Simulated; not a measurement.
```
! title: Ac (Fm-3m): phonon-mediated transition temperature
! method: DFT PBEsol, scalar-relativistic, plane waves, PAW
! program: unnamed code
! settings of one run: cutoff 590 eV, 12×12×12 k-mesh, Methfessel-Paxton occupations, smearing width 0.2 eV, 16×16×16 scattering mesh, masses initial Ac: 227.028 amu, 4×4×4 q-mesh
! cost: 9 runs, 6.2 min in all on 4 threads of Arm Neoverse V2, shared host (the runs of this entry)
! notes: No spin–orbit coupling, which matters for Ac. The cell is held at the measured volume. By the run’s own test λ is not converged in the fine mesh: it moves by 10 % between the two finest, and by up to 23 % in the other runs. The run’s transport test calls it not converged in the mesh; ρ(300 K) moves by 5 % in the component that moves most. μ* is a typed number, phonons are harmonic, and spin fluctuations are left out; at μ* = 0.13 McMillan’s formula turns 1 % in λ into about 0.91 % in Tc.
! meshes: q 4×4×4, k 12×12×12, scattering 16×16×16
! coupling constant λ: 1.70
! log mean phonon energy ħω_log: 6.21 meV
! Allen–Dynes Tc at μ* = 0.1: 10.3 K
! Allen–Dynes Tc at μ* = 0.13: 9.38 K
! anisotropic Eliashberg Tc at μ* = 0.1: 10.2 K
! anisotropic Eliashberg Tc at μ* = 0.13: 9.21 K
CELL_PARAMETERS angstrom
0.00000 2.65550 2.65550
2.65550 0.00000 2.65550
2.65550 2.65550 0.00000
ATOMIC_POSITIONS crystal
Ac 0.00000 0.00000 0.00000
```

[Logs are printed without paths, hosts, clocks, repeated set-up lines and the standing remarks that a program may print on its own settings, such as how far it seeks lower states.]

[Hosts, paths, dates, database ids (printed as entryN), source tags and the programs' standing remarks are cut or masked in the printed files.]
